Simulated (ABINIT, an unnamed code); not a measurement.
# Be2C (Fm-3m): one start, several treatments of the self-energy, part 2 of 2

How much does the gap of Be2C (Fm-3m) depend on the approximation to the self-energy?

ABINIT 10.8.3.22 (patched build); PBE and many-body steps on it, plane waves. Known limits of the many-body steps: not at the basis limit; coarse k mesh.

So far. Step 5 (G0W0, Engel-Farid plasmon pole): Against G0W0 in ABINIT (4×4×4 mesh, 30 bands, screening to 141.5 eV, Godby-Needs plasmon pole), the gap moves by −0.016 eV. Step 6 (G0W0, Hybertsen-Louie plasmon pole): Against G0W0 in ABINIT (4×4×4 mesh, 30 bands, screening to 141.5 eV, Godby-Needs plasmon pole), the gap moves by −0.079 eV.

The database entry behind the starting cell differs from later determinations by our own check (0.1 to 0.3 % short, probably kX units), so it need not match the best structure at ambient conditions.

## 7. One-shot COHSEX

This step: one-shot COHSEX on PBE, plane waves, norm-conserving pseudopotentials.

File run.abi:

```
acell 3*1.0 Angstrom
rprim 
  -0.000000000000 2.165000000000 2.165000000000
  2.165000000000 0.000000000000 2.165000000000
  2.165000000000 2.165000000000 -0.000000000000
ntypat 2
znucl 4 6
natom 3
typat 1 1 2
xred 
  0.250000000000 0.250000000000 0.250000000000
  0.750000000000 0.750000000000 0.750000000000
  0.000000000000 0.000000000000 0.000000000000
pp_dirpath "pseudos"
pseudos "Be.upf, C.upf"
ecut 38
ngkpt 4 4 4
nshiftk 1
shiftk 0 0 0
kptopt 1
chksymbreak 0
istwfk *1
occopt 1
irdwfk 1
optdriver 4
nband 30
gwcalctyp 7
ecutsigx 38
symsigma 1
nkptgw 2
kptgw 
  0.0000000000 0.0000000000 0.0000000000
  0.5000000000 0.5000000000 0.0000000000
bdgw 
  4 9
  5 8
ecuteps 5.2
irdscr 1
indata_prefix "in"
outdata_prefix "out"
tmpdata_prefix "tmp"
```

Launch:

```
abinit run.abi > log
```

Numbers of over 12 decimals in the logs are rounded to 6 here.

Log:

```text
.Version 10.8.3.22 of ABINIT. v10.8.2 released Aug 2026.

 Symmetries : space group Fm -3 m (#225); Bravais cF (face-center cubic)
[... echo of the input left out ...]
== DATASET  1 ==================================================================
-   mpi_nproc: 1, omp_nthreads: -1 (-1 if OMP is not activated)

--- !DatasetInfo
iteration_state: {dtset: 1, }
dimensions: {natom: 3, nkpt: 8, mband: 30, nsppol: 1, nspinor: 1, nspden: 1, mpw: 1540, }
cutoff_energies: {ecut:  38.0, pawecutdg:  -1.0, }
[...]
Band     E0 <VxcDFT>   SigX SigC(E0)      Z dSigC/dE  Sig(E)    E-E0       E
[...]
7   9.189 -11.110  -6.719  -5.591   1.000   0.000 -12.310  -1.200   7.989
        8  13.803 -12.523  -6.887  -6.355   1.000   0.000 -13.242  -0.719  13.084

== END DATASET(S) ==============================================================
================================================================================

 -outvars: echo values of variables after computation  --------
           etotal      0.0000000000E+00
            nband          30
             nkpt           8
          spgroup         225
 [... the other variables as echoed above ...]

 Calculation completed.
```

Numbers from this step:

```
quasiparticle gap on the points computed              : 2.469 eV
starting gap on the mesh                              : 1.174 eV
k of the valence top                                  : 0, 0, 0
k of the conduction bottom                            : 0.5, 0.5, 0
least direct quasiparticle gap on the computed points : 5.9 eV
```

Against G0W0 in ABINIT (4×4×4 mesh, 30 bands, screening to 141.5 eV, Godby-Needs plasmon pole), the gap moves by +0.825 eV.

## 8. One-shot Hartree-Fock

This step: one-shot Hartree-Fock on PBE, plane waves, norm-conserving pseudopotentials.

run.abi, as its differences from that of step 7:

```diff
@@ -25,4 +25,4 @@
 optdriver 4
-nband 30
-gwcalctyp 7
+nband 10
+gwcalctyp 5
 ecutsigx 38
@@ -36,4 +36,4 @@
   5 8
-ecuteps 5.2
-irdscr 1
+ixc_sigma 40
+fftgw 31
 indata_prefix "in"
```

Launch:

```
abinit run.abi > log
```

Log:

```text
.Version 10.8.3.22 of ABINIT. v10.8.2 released Aug 2026.

 Symmetries : space group Fm -3 m (#225); Bravais cF (face-center cubic)
[... echo of the input left out ...]
== DATASET  1 ==================================================================
-   mpi_nproc: 1, omp_nthreads: -1 (-1 if OMP is not activated)

--- !DatasetInfo
iteration_state: {dtset: 1, }
dimensions: {natom: 3, nkpt: 8, mband: 10, nsppol: 1, nspinor: 1, nspden: 1, mpw: 1540, }
cutoff_energies: {ecut:  38.0, pawecutdg:  -1.0, }
[...]
Band     E0 <VxcDFT>   SigX SigC(E0)      Z dSigC/dE  Sig(E)    E-E0       E
[...]
7   9.189 -11.110  -6.719   0.000   1.000   0.000  -6.719   4.391  13.580
        8  13.803 -12.523  -6.887   0.000   1.000   0.000  -6.887   5.636  19.439

== END DATASET(S) ==============================================================
================================================================================

 -outvars: echo values of variables after computation  --------
           etotal      0.0000000000E+00
            nband          10
             nkpt           8
          spgroup         225
 [... the other variables as echoed above ...]

 Calculation completed.
```

Numbers from this step:

```
quasiparticle gap on the points computed              : 7.72 eV
starting gap on the mesh                              : 1.174 eV
k of the valence top                                  : 0, 0, 0
k of the conduction bottom                            : 0.5, 0.5, 0
least direct quasiparticle gap on the computed points : 11.60 eV
```

Against G0W0 in ABINIT (4×4×4 mesh, 30 bands, screening to 141.5 eV, Godby-Needs plasmon pole), the gap moves by +6.076 eV.

## 9. Screening, 4×4×4 mesh, 30 bands, screening to 141.5 eV

This step: RPA screening on PBE, plane waves, norm-conserving pseudopotentials.

run.abi, as its differences from that of step 8:

```diff
@@ -24,16 +24,14 @@
 irdwfk 1
-optdriver 4
-nband 10
-gwcalctyp 5
-ecutsigx 38
-symsigma 1
-nkptgw 2
-kptgw 
-  0.0000000000 0.0000000000 0.0000000000
-  0.5000000000 0.5000000000 0.0000000000
-bdgw 
-  4 9
-  5 8
-ixc_sigma 40
-fftgw 31
+optdriver 3
+nband 30
+ecuteps 5.2
+inclvkb 2
+awtr 1
+symchi 1
+gwcalctyp 2
+nfreqre 16
+freqremax 40 eV
+nfreqim 8
+spmeth 1
+nomegasf 120
 indata_prefix "in"
```

Launch:

```
abinit run.abi > log
```

Log:

```text
.Version 10.8.3.22 of ABINIT. v10.8.2 released Aug 2026.

 Symmetries : space group Fm -3 m (#225); Bravais cF (face-center cubic)
[... echo of the input left out ...]
== DATASET  1 ==================================================================
-   mpi_nproc: 1, omp_nthreads: -1 (-1 if OMP is not activated)

--- !DatasetInfo
iteration_state: {dtset: 1, }
dimensions: {natom: 3, nkpt: 8, mband: 30, nsppol: 1, nspinor: 1, nspden: 1, mpw: 1540, }
cutoff_energies: {ecut:  38.0, pawecutdg:  -1.0, }
electrons: {nelect:   1.20000000E+01, charge:   0.00000000E+00, occopt:   1.00000000E+00, tsmear:   1.00000000E-02, }

 SCREENING: Calculation of the susceptibility and dielectric matrices

 Based on a program developped by R.W. Godby, V. Olevano, G. Onida, and L. Reining.
 Incorporated in ABINIT by V. Olevano, G.-M. Rignanese, and M. Torrent.
.Using double precision arithmetic ; gwpc =  8

[... cell and pseudopotentials left out ...]
--------------------------------------------------------------------------------

 ==== K-mesh for the wavefunctions ====
 Number of points in the irreducible wedge :     8
[... list of points left out ...]
 Together with 48 symmetry operations and time-reversal symmetry
 yields    64 points in the full Brillouin Zone.

 ==== Q-mesh for the screening function ====
 Number of points in the irreducible wedge :     8
[... list of points left out ...]
 Together with 48 symmetry operations and time-reversal symmetry
 yields    64 points in the full Brillouin Zone.

 setmesh: FFT mesh size selected  =    24x   24x   24
          total number of points  =        13824

 vcoul_init : cutoff-mode = AUXILIARY_FUNCTION
 q-points for optical limit:   1
     1)      0.000010    0.000020    0.000030

- screening: taking advantage of time-reversal symmetry
- Maximum band index for partially occupied states nbvw = 6
- Remaining bands to be divided among processors   nbcw = 24
- Number of bands treated by each node ~24

 Number of electrons calculated from density =   12.0000; Expected =   12.0000
 average of density, n =  0.087616
 r_s =    1.3967
 omega_plasma =   28.5526 [eV]

 calculating chi0 at frequencies [eV] :
  1    0.000000E+00    0.000000E+00
  2    2.666667E+00    0.000000E+00
  3    5.333333E+00    0.000000E+00
[...]
23    0.000000E+00    7.271857E+01
 24    0.000000E+00    1.023885E+02

--------------------------------------------------------------------------------
  q-point number  1        q = ( 0.000000, 0.000000, 0.000000) [r.l.u.]
--------------------------------------------------------------------------------
[... chi0 elements left out ...]
  [... further frequencies ...]

 No. of calculated frequencies >  15, stop printing
 For q-point:  0.000010 0.000020 0.000030
  dielectric constant =   8.3343
  dielectric constant without local fields =   9.1033

  Average fulfillment of the sum rule on Im[epsilon] for q-point    1 :     51.52  [%]
[... wings left out ...]
  q-point number  2        q = ( 0.250000, 0.000000, 0.000000) [r.l.u.]
--------------------------------------------------------------------------------
[... chi0 elements left out ...]
  [... further frequencies ...]

 No. of calculated frequencies >  15, stop printing
  Average fulfillment of the sum rule on Im[epsilon] for q-point    2 :     71.07  [%]

 [... 6 further q-points ...]
```

This step gave:

```
ε∞ with local fields, on this mesh, along the program's q direction : 8.334
the same without local fields                                       : 9.103
plasma frequency                                                    : 28.55 eV
plane waves in the screening matrix                                 : 65
```

## 10. G0W0, contour deformation

This step: G0W0 on PBE, plane waves, norm-conserving pseudopotentials.

run.abi, as its differences from that of step 9:

```diff
@@ -24,14 +24,16 @@
 irdwfk 1
-optdriver 3
+optdriver 4
 nband 30
+gwcalctyp 2
+ecutsigx 38
+symsigma 1
+nkptgw 2
+kptgw 
+  0.0000000000 0.0000000000 0.0000000000
+  0.5000000000 0.5000000000 0.0000000000
+bdgw 
+  4 9
+  5 8
 ecuteps 5.2
-inclvkb 2
-awtr 1
-symchi 1
-gwcalctyp 2
-nfreqre 16
-freqremax 40 eV
-nfreqim 8
-spmeth 1
-nomegasf 120
+irdscr 1
 indata_prefix "in"
```

Launch:

```
abinit run.abi > log
```

Log:

```text
.Version 10.8.3.22 of ABINIT. v10.8.2 released Aug 2026.

 Symmetries : space group Fm -3 m (#225); Bravais cF (face-center cubic)
[... echo of the input left out ...]
== DATASET  1 ==================================================================
-   mpi_nproc: 1, omp_nthreads: -1 (-1 if OMP is not activated)

--- !DatasetInfo
iteration_state: {dtset: 1, }
dimensions: {natom: 3, nkpt: 8, mband: 30, nsppol: 1, nspinor: 1, nspden: 1, mpw: 1540, }
cutoff_energies: {ecut:  38.0, pawecutdg:  -1.0, }
[...]
Band     E0 <VxcDFT>   SigX SigC(E0)      Z dSigC/dE  Sig(E)    E-E0       E
[...]
8  13.803 -12.523  -6.887  -4.479   0.809  -0.237 -11.587   0.936  14.738
        8   0.000   0.000   0.000  -0.001   0.000   0.000  -0.001  -0.001  -0.001

== END DATASET(S) ==============================================================
================================================================================

 -outvars: echo values of variables after computation  --------
           etotal      0.0000000000E+00
            nband          30
             nkpt           8
          spgroup         225
 [... the other variables as echoed above ...]

 Calculation completed.
```

Numbers from this step:

```yaml
g0w0_gap_on_the_points_computed: 1.666 eV
starting_gap_on_the_mesh: 1.174 eV
k_of_the_valence_top: 0, 0, 0
k_of_the_conduction_bottom: 0.5, 0.5, 0
least_direct_g0w0_gap_on_the_computed_points: 5.117 eV
```

Against G0W0 in ABINIT (4×4×4 mesh, 30 bands, screening to 141.5 eV, Godby-Needs plasmon pole), the gap moves by +0.022 eV.

## 11. The runs together

| run | mesh | bands | screening cutoff (eV) | DFT gap (eV) | gap on the mesh (eV) | direct (eV) | ε∞ used |
| --- | --- | --- | --- | --- | --- | --- | --- |
| G0W0, Godby-Needs plasmon pole | 4×4×4 | 30 | 141.5 | 1.174 | 1.644 | 5.107 | 8.26 |
| G0W0, Engel-Farid plasmon pole | 4×4×4 | 30 | 141.5 | 1.174 | 1.628 | 5.111 | 8.26 |
| G0W0, Hybertsen-Louie plasmon pole | 4×4×4 | 30 | 141.5 | 1.174 | 1.565 | 5.007 | 8.26 |
| one-shot COHSEX | 4×4×4 | 30 | 141.5 | 1.174 | 2.469 | 5.900 | 8.26 |
| one-shot Hartree-Fock | 4×4×4 | - | - | 1.174 | 7.720 | 11.599 | - |
| G0W0, contour deformation | 4×4×4 | 30 | 141.5 | 1.174 | 1.666 | 5.117 | 8.33 |

## 12. Outcome

| Quantity | Value |
| --- | --- |
| G0W0, Godby-Needs plasmon pole | 1.644 eV |
| G0W0, Engel-Farid plasmon pole | 1.628 eV |
| G0W0, Hybertsen-Louie plasmon pole | 1.565 eV |
| one-shot COHSEX | 2.469 eV |
| one-shot Hartree-Fock | 7.720 eV |
| G0W0, contour deformation | 1.666 eV |
| known limits | not at the basis limit; coarse k mesh |

G0W0, Engel-Farid plasmon pole: −0.016 eV against G0W0, Godby-Needs plasmon pole. G0W0, Hybertsen-Louie plasmon pole: −0.079 eV against G0W0, Godby-Needs plasmon pole. One-shot COHSEX: +0.825 eV against G0W0, Godby-Needs plasmon pole. One-shot Hartree-Fock: +6.076 eV against G0W0, Godby-Needs plasmon pole. G0W0, contour deformation: +0.022 eV against G0W0, Godby-Needs plasmon pole. Bare exchange alone opens the gap to 7.72 eV; against G0W0, correlation takes back 6.08 eV. Static COHSEX lies above G0W0: it lacks the factor Z and overstates the Coulomb hole of the filled states. Bands and cutoff are finite, so the gap is not at the basis limit. The miss can reach some tenths of an eV and take either sign; the mesh is an error of its own. In the G0W0 runs levels were corrected at 2 k points alone, so a gap called «on the mesh» is the least over those, and an edge elsewhere would be missed. The 4×4×4 mesh is coarse for this cell, which bears on the long-range parts of exchange and screening.

[Paths, hosts, dates, memory and timing lines, banners, echoed tables and standing remarks are left out of the program output.]

[Logs are printed without paths, hosts, clocks, repeated set-up lines and the standing remarks that a program may print on its own settings, such as how far it seeks lower states.]

[Runs of the session that timed out or met a known fault of the program may be left out.]

[Hosts, paths, dates, database ids (printed as entryN), source tags and the programs' standing remarks are cut or masked in the printed files.]

[G0W0 gaps are taken among the corrected bands and points alone; a level outside them can change the order at an edge.]

[Where the unnamed code stands beside ABINIT at settings called matched, ABINIT's density can come from a denser mesh and the files from another edition; pairs whose starting gaps differed by over 0.03 eV were left out, so agreement reads better than it is.]
